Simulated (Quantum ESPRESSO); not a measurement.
## CaO (Lime): electronic free energy of the static lattice less the lowest against volume, fitted and tested on a withheld row

System: CaO (Lime), 1 Ca and 1 O in the cell, space group Fm-3m. From the study “CaO (Lime): the LO frequency by hand”.

Method: DFT LDA, scalar-relativistic, plane waves, GBRV ultrasoft pseudopotentials (Quantum ESPRESSO 7.5). Settings shared by all rows: cutoff 55 Ry, 8×8×8 k-mesh, fixed occupations, SCF threshold 1.00e-12 Ry.

Each row is one run; the cell is scaled evenly and the fractional positions agree within 0.0002.

Computed values, one withheld (times on 4 MPI ranks of Arm Neoverse V2, shared host):

```
volume (Å³/atom)  electronic free energy of the static lattice less the lowest (meV/atom)   time
          12.281                                                                    21.43  3.3 s
          12.673                                                                     5.15  3.4 s
          13.065                                                                     0.00  3.4 s
          13.457                                                                        ?  3.7 s
          13.849                                                                    16.82  3.5 s
```

What electronic free energy of the static lattice less the lowest should the row at volume = 13.457 Å³/atom hold? Fit a suitable law to the other rows.

**Law.** Energy against volume follows the Birch–Murnaghan form, which is a polynomial in the Eulerian strain: second order (which fixes B′ at 4), a parabola in t = (V/13.065)^(−2/3) − 1. In symbols, E = c0 + c1 t + c2 t², with electronic free energy of the static lattice less the lowest in meV/atom.

**Fit.** Least squares on 4 rows gives c0 = -0.017555, c1 = 9.7572 and c2 = 11854.

```
volume (Å³/atom)          t  computed     fit  computed − fit
          12.281   0.042119     21.43  21.422           0.008
          12.673   0.020516      5.15   5.172          -0.022
          13.065          0      0.00  -0.018           0.018
          13.849  -0.038106     16.82  16.823          -0.003
```

The slope vanishes at t = -4.12e-4, so the minimum lies at V = 13.065 × (1 + t)^(−3/2) = 13.07 Å³/atom. There B = V d²E/dV² = (4/9)(1 + t)² (d²E/dt²) / V = 129 GPa.

**Prediction.** At volume = 13.457 Å³/atom, t = -0.019515, so the law predicts 4.307 meV/atom. The computed value is 4.36 meV/atom, 0.053 above the prediction. The row lies between fitted rows, so this is an interpolation.

[Host names and launcher messages were left out of these logs when they were recorded.]

[Logs are printed without paths, hosts, clocks, repeated set-up lines and the standing remarks that a program may print on its own settings, such as how far it seeks lower states.]

[Hosts, paths, dates, database ids (printed as entryN), source tags and the programs' standing remarks are cut or masked in the printed files.]
